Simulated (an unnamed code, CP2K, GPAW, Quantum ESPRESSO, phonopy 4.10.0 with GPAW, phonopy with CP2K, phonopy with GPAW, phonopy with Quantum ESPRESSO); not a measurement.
# BN (P6_3/mmc): frozen phonons in the unit cell, part 3 of 3

Aim: the zone-centre modes of BN (P6_3/mmc) from the forces on displaced atoms, in more than one program.

Quantum ESPRESSO 7.5; DFT LDA, scalar-relativistic, plane waves, JTH PAW pseudopotentials (first level; the others are named where they enter).

So far, highest optical zone-centre mode (no LO-TO term) (cm⁻¹): step 5 (force constants by phonopy, Quantum ESPRESSO LDA (own cell)) 1387; step 8 (from forces to phonons, GPAW LDA (own cell)) 1387; step 12 (force constants by phonopy, CP2K LDA DZVP-MOLOPT-SR-GTH (own cell)) 1392.

The database entry behind the starting cell differs from later determinations by our own check (about 0.3 % short, minor phase), so it need not match the best structure at ambient conditions.

### 15. From forces to phonons, GPAW LDA szp(dzp)

Level of this step: DFT LDA, scalar-relativistic, numerical atomic orbitals (szp(dzp)), GPAW PAW setups (phonopy 4.10.0 with GPAW).

Input file phonons.py:

```python
import numpy as np
import phonopy

ph = phonopy.load('phonopy_disp.yaml', produce_fc=False, is_nac=False)
f = np.load('forces.npy')
ph.forces = f - f.mean(axis=1, keepdims=True)
ph.produce_force_constants()
ph.symmetrize_force_constants()
ph.run_qpoints([[0, 0, 0]])
print('THz', np.round(ph.qpoints.frequencies[0], 3))
ph.set_irreps([0, 0, 0], degeneracy_tolerance=0.05)
ph.show_irreps()
```

Run with:

```sh
python phonons.py
```

The program printed:

```text
THz [-5.765 -5.765 -3.289 -0.    -0.    -0.    18.364 20.927 43.583 43.583
 43.897 43.897]

-------------------------------
  Irreducible representations
-------------------------------
q-point: [0. 0. 0.]
Point group: 6/mmm
Point group at q-point: 6/mmm

Original rotation matrices:

     1         2         3         4         5         6
 --------  --------  --------  --------  --------  --------
  1  0  0  -1  0  0   1 -1  0  -1  1  0   0 -1  0   0  1  0
  0  1  0   0 -1  0   1  0  0  -1  0  0   1 -1  0  -1  1  0
  0  0  1   0  0 -1   0  0  1   0  0 -1   0  0  1   0  0 -1

     7         8         9        10        11        12
 --------  --------  --------  --------  --------  --------
[...]
13        14        15        16        17        18
 --------  --------  --------  --------  --------  --------
[...]
19        20        21        22        23        24
[...]
Transformation matrix:

 1.000  0.000  0.000
 0.000  1.000  0.000
 0.000  0.000  1.000

Rotation matrices after transformation matrix:

     E         i        C6        S3        C3        S6
[...]
C2        sgh       C3        S6        C6        S3
[...]
C2''       sgv       C2'       sgd      C2''       sgv
 --------  --------  --------  --------  --------  --------
[...]
C2'       sgd      C2''       sgv       C2'       sgd
 --------  --------  --------  --------  --------  --------
[...]
1  0  0  -1  0  0   1 -1  0  -1  1  0   0 -1  0   0  1  0
  0  0 -1   0  0  1   0  0 -1   0  0  1   0  0 -1   0  0  1

Character table:

  1 (  -5.765): E2g
    ( 2,   0.0) ( 2,   0.0) ( 1, 180.0) ( 1, 180.0) ( 1, 180.0) ( 1, 180.0)
    ( 2,   0.0) ( 2,   0.0) ( 1, 180.0) ( 1, 180.0) ( 1, 180.0) ( 1, 180.0)
    ( 0,   0.0) ( 0,   0.0) ( 0,   0.0) ( 0,   0.0) ( 0,   0.0) ( 0,   0.0)
[...]
3 (  -3.289): B1g
[...]
4 (  -0.000): Not found. Try adjusting tolerance value in IRREPS.
[...]
7 (  18.364): A2u
[...]
8 (  20.927): B1g
[...]
9 (  43.583): E2g
[...]
11 (  43.897): E1u
[...]
( 0,   0.0) ( 0,   0.0) ( 0,   0.0) ( 0,   0.0) ( 0,   0.0) ( 0,   0.0)
    ( 0,   0.0) ( 0,   0.0) ( 0,   0.0) ( 0,   0.0) ( 0,   0.0) ( 0,   0.0)
```

Numbers from this step:

```yaml
highest_optical_zone_centre_mode_no_lo_to_term: 1464 cm⁻¹
lowest_optical_zone_centre_mode: -192.3 cm⁻¹
```

No LO-TO term; unit eigenvectors of the mass-weighted matrix. Modes at Γ, with each element's share of the kinetic energy (negative means imaginary):

| mode | frequency (cm⁻¹) | B % | N % |
| --- | --- | --- | --- |
| 1 | -192.3 | 43 | 57 |
| 2 | -192.3 | 43 | 57 |
| 3 | -109.7 | 42 | 58 |
| 4 | 0.0 | 44 | 56 |
| 5 | 0.0 | 44 | 56 |
| 6 | 0.0 | 44 | 56 |
| 7 | 612.6 | 56 | 44 |
| 8 | 698.0 | 58 | 42 |
| 9 | 1453.8 | 57 | 43 |
| 10 | 1453.8 | 57 | 43 |
| 11 | 1464.2 | 56 | 44 |
| 12 | 1464.2 | 56 | 44 |

Displacements in mode 1 (-192.3 cm⁻¹), the largest set to 1:
```
B1  -0.99  0.10  0.00
B2   0.99 -0.10  0.00
N3   1.00 -0.10  0.00
N4  -1.00  0.10  0.00
```

Displacements in mode 12 (1464.2 cm⁻¹), the largest set to 1:
```
B1   1.00  0.00  0.00
B2   1.00  0.00  0.00
N3  -0.77  0.00  0.00
N4  -0.77  0.00  0.00
```

The highest optical mode goes from 1387 cm⁻¹ in the first level to 1464 cm⁻¹ in the same cell. An imaginary mode of 192i cm⁻¹ appears.

### 16. The two compared: Quantum ESPRESSO LDA JTH PAW 50 (own cell) and GPAW LDA szp(dzp)

Modes are paired by rank here, not by symmetry.

Worked out from the results:

```yaml
root_mean_square_difference: 158.1 cm⁻¹
largest_difference: 244.6 cm⁻¹
```

Mode numbers are those of the first run; the acoustic modes at Γ are left out. Frequencies side by side, by row:

| q (reciprocal lattice) | mode | Quantum ESPRESSO LDA JTH PAW 50 (own cell) (cm⁻¹) | GPAW LDA szp(dzp) (cm⁻¹) |
| --- | --- | --- | --- |
| 0 0 0 | 4 | 52.33 | -192.3 |
| 0 0 0 | 5 | 52.33 | -192.3 |
| 0 0 0 | 6 | 121.2 | -109.7 |
| 0 0 0 | 7 | 748.6 | 612.6 |
| 0 0 0 | 8 | 810.5 | 698 |
| 0 0 0 | 9 | 1387 | 1454 |
| 0 0 0 | 10 | 1387 | 1454 |
| 0 0 0 | 11 | 1387 | 1464 |
| 0 0 0 | 12 | 1387 | 1464 |

The largest difference on the solved modes is 244.6 cm⁻¹, 18 % of the first level's highest frequency, between 52 and 192i cm⁻¹ as paired by rank.

### 17. All levels side by side

Results are set side by side.

Optical modes at the zone centre, no LO-TO term. Levels:

| level | volume (Å³/atom) | highest (cm⁻¹) | median (cm⁻¹) | lowest optical (cm⁻¹) | imaginary modes |
| --- | --- | --- | --- | --- | --- |
| Quantum ESPRESSO LDA JTH PAW 50 (own cell) | 8.617 | 1387 | 810.5 | 52.3 | 0 |
| GPAW LDA 650 (own cell) | 8.547 | 1387 | 807.7 | 55.8 | 0 |
| CP2K LDA DZVP-MOLOPT-SR-GTH 1200 (own cell) | 8.763 | 1392 | 807.9 | 53.1 | 0 |
| GPAW LDA szp(dzp) | 8.617 | 1464 | 698 | -192.3 | 3 |

The highest mode spans 1386.8 to 1464.2 cm⁻¹ over the rows.

### 18. What came out

- space group after relaxation: P6_3/mmc
- highest and lowest optical mode, Quantum ESPRESSO LDA JTH PAW 50 (own cell): 1387 and 52 cm⁻¹
- highest and lowest optical mode, GPAW LDA 650 (own cell): 1387 and 56 cm⁻¹
- highest and lowest optical mode, CP2K LDA DZVP-MOLOPT-SR-GTH 1200 (own cell): 1392 and 53 cm⁻¹
- highest and lowest optical mode, GPAW LDA szp(dzp): 1464 and -192 cm⁻¹
- highest optical zone-centre mode (no LO-TO term) (first level): 1387 cm⁻¹

What this shows: With Quantum ESPRESSO LDA the optical modes of BN at the zone centre run from 52 to 1387 cm⁻¹, so it is stable at Γ. Without the LO-TO term the highest polar mode is the transverse one. In the first level's cell, GPAW LDA szp(dzp) misses Quantum ESPRESSO LDA JTH PAW 50 by 11 % of its highest frequency (root mean square). Each in its own relaxed cell, GPAW LDA 650 misses Quantum ESPRESSO LDA JTH PAW 50 by 0.24 %, and CP2K LDA DZVP-MOLOPT-SR-GTH 1200, the farthest, misses it by 0.36 % of its highest frequency (root mean square). Of the further levels GPAW LDA 650 (own cell) and CP2K LDA DZVP-MOLOPT-SR-GTH 1200 (own cell) stand closest, 0.47 % apart by the same measure. Imaginary modes count as negative numbers here; near zero a small change of the force constants moves a frequency far, so these shares overstate differences in soft modes and another measure could rank the levels otherwise. Where modes are paired by rank, a crossing of modes can hide larger changes than these shares show. Only GPAW LDA szp(dzp) has imaginary modes at the zone centre. No LO-TO term was added to the displaced-cell results, so polar modes near Γ lack their splitting. These are harmonic frequencies at zero temperature: anharmonic shifts and linewidths and thermal expansion are left out. The unnamed code's run uses PAW files made for PBE under another functional.

Measured cost of this study's runs, whether or not they are used above (LDA, BN, 4 atoms, k-mesh 9×9×4), on shared hosts:

| program | run | cutoff | basis | supercell | hardware | wall time |
| --- | --- | --- | --- | --- | --- | --- |
| unnamed code | SCF | 420 eV | – | – | 4 threads of Arm Neoverse V2 | 0.86 s |

[Host names and launcher messages were left out of these logs when they were recorded.]

[Logs are printed without paths, hosts, clocks, repeated set-up lines and the standing remarks that a program may print on its own settings, such as how far it seeks lower states.]

[Hosts, paths, dates, database ids (printed as entryN), source tags and the programs' standing remarks are cut or masked in the printed files.]
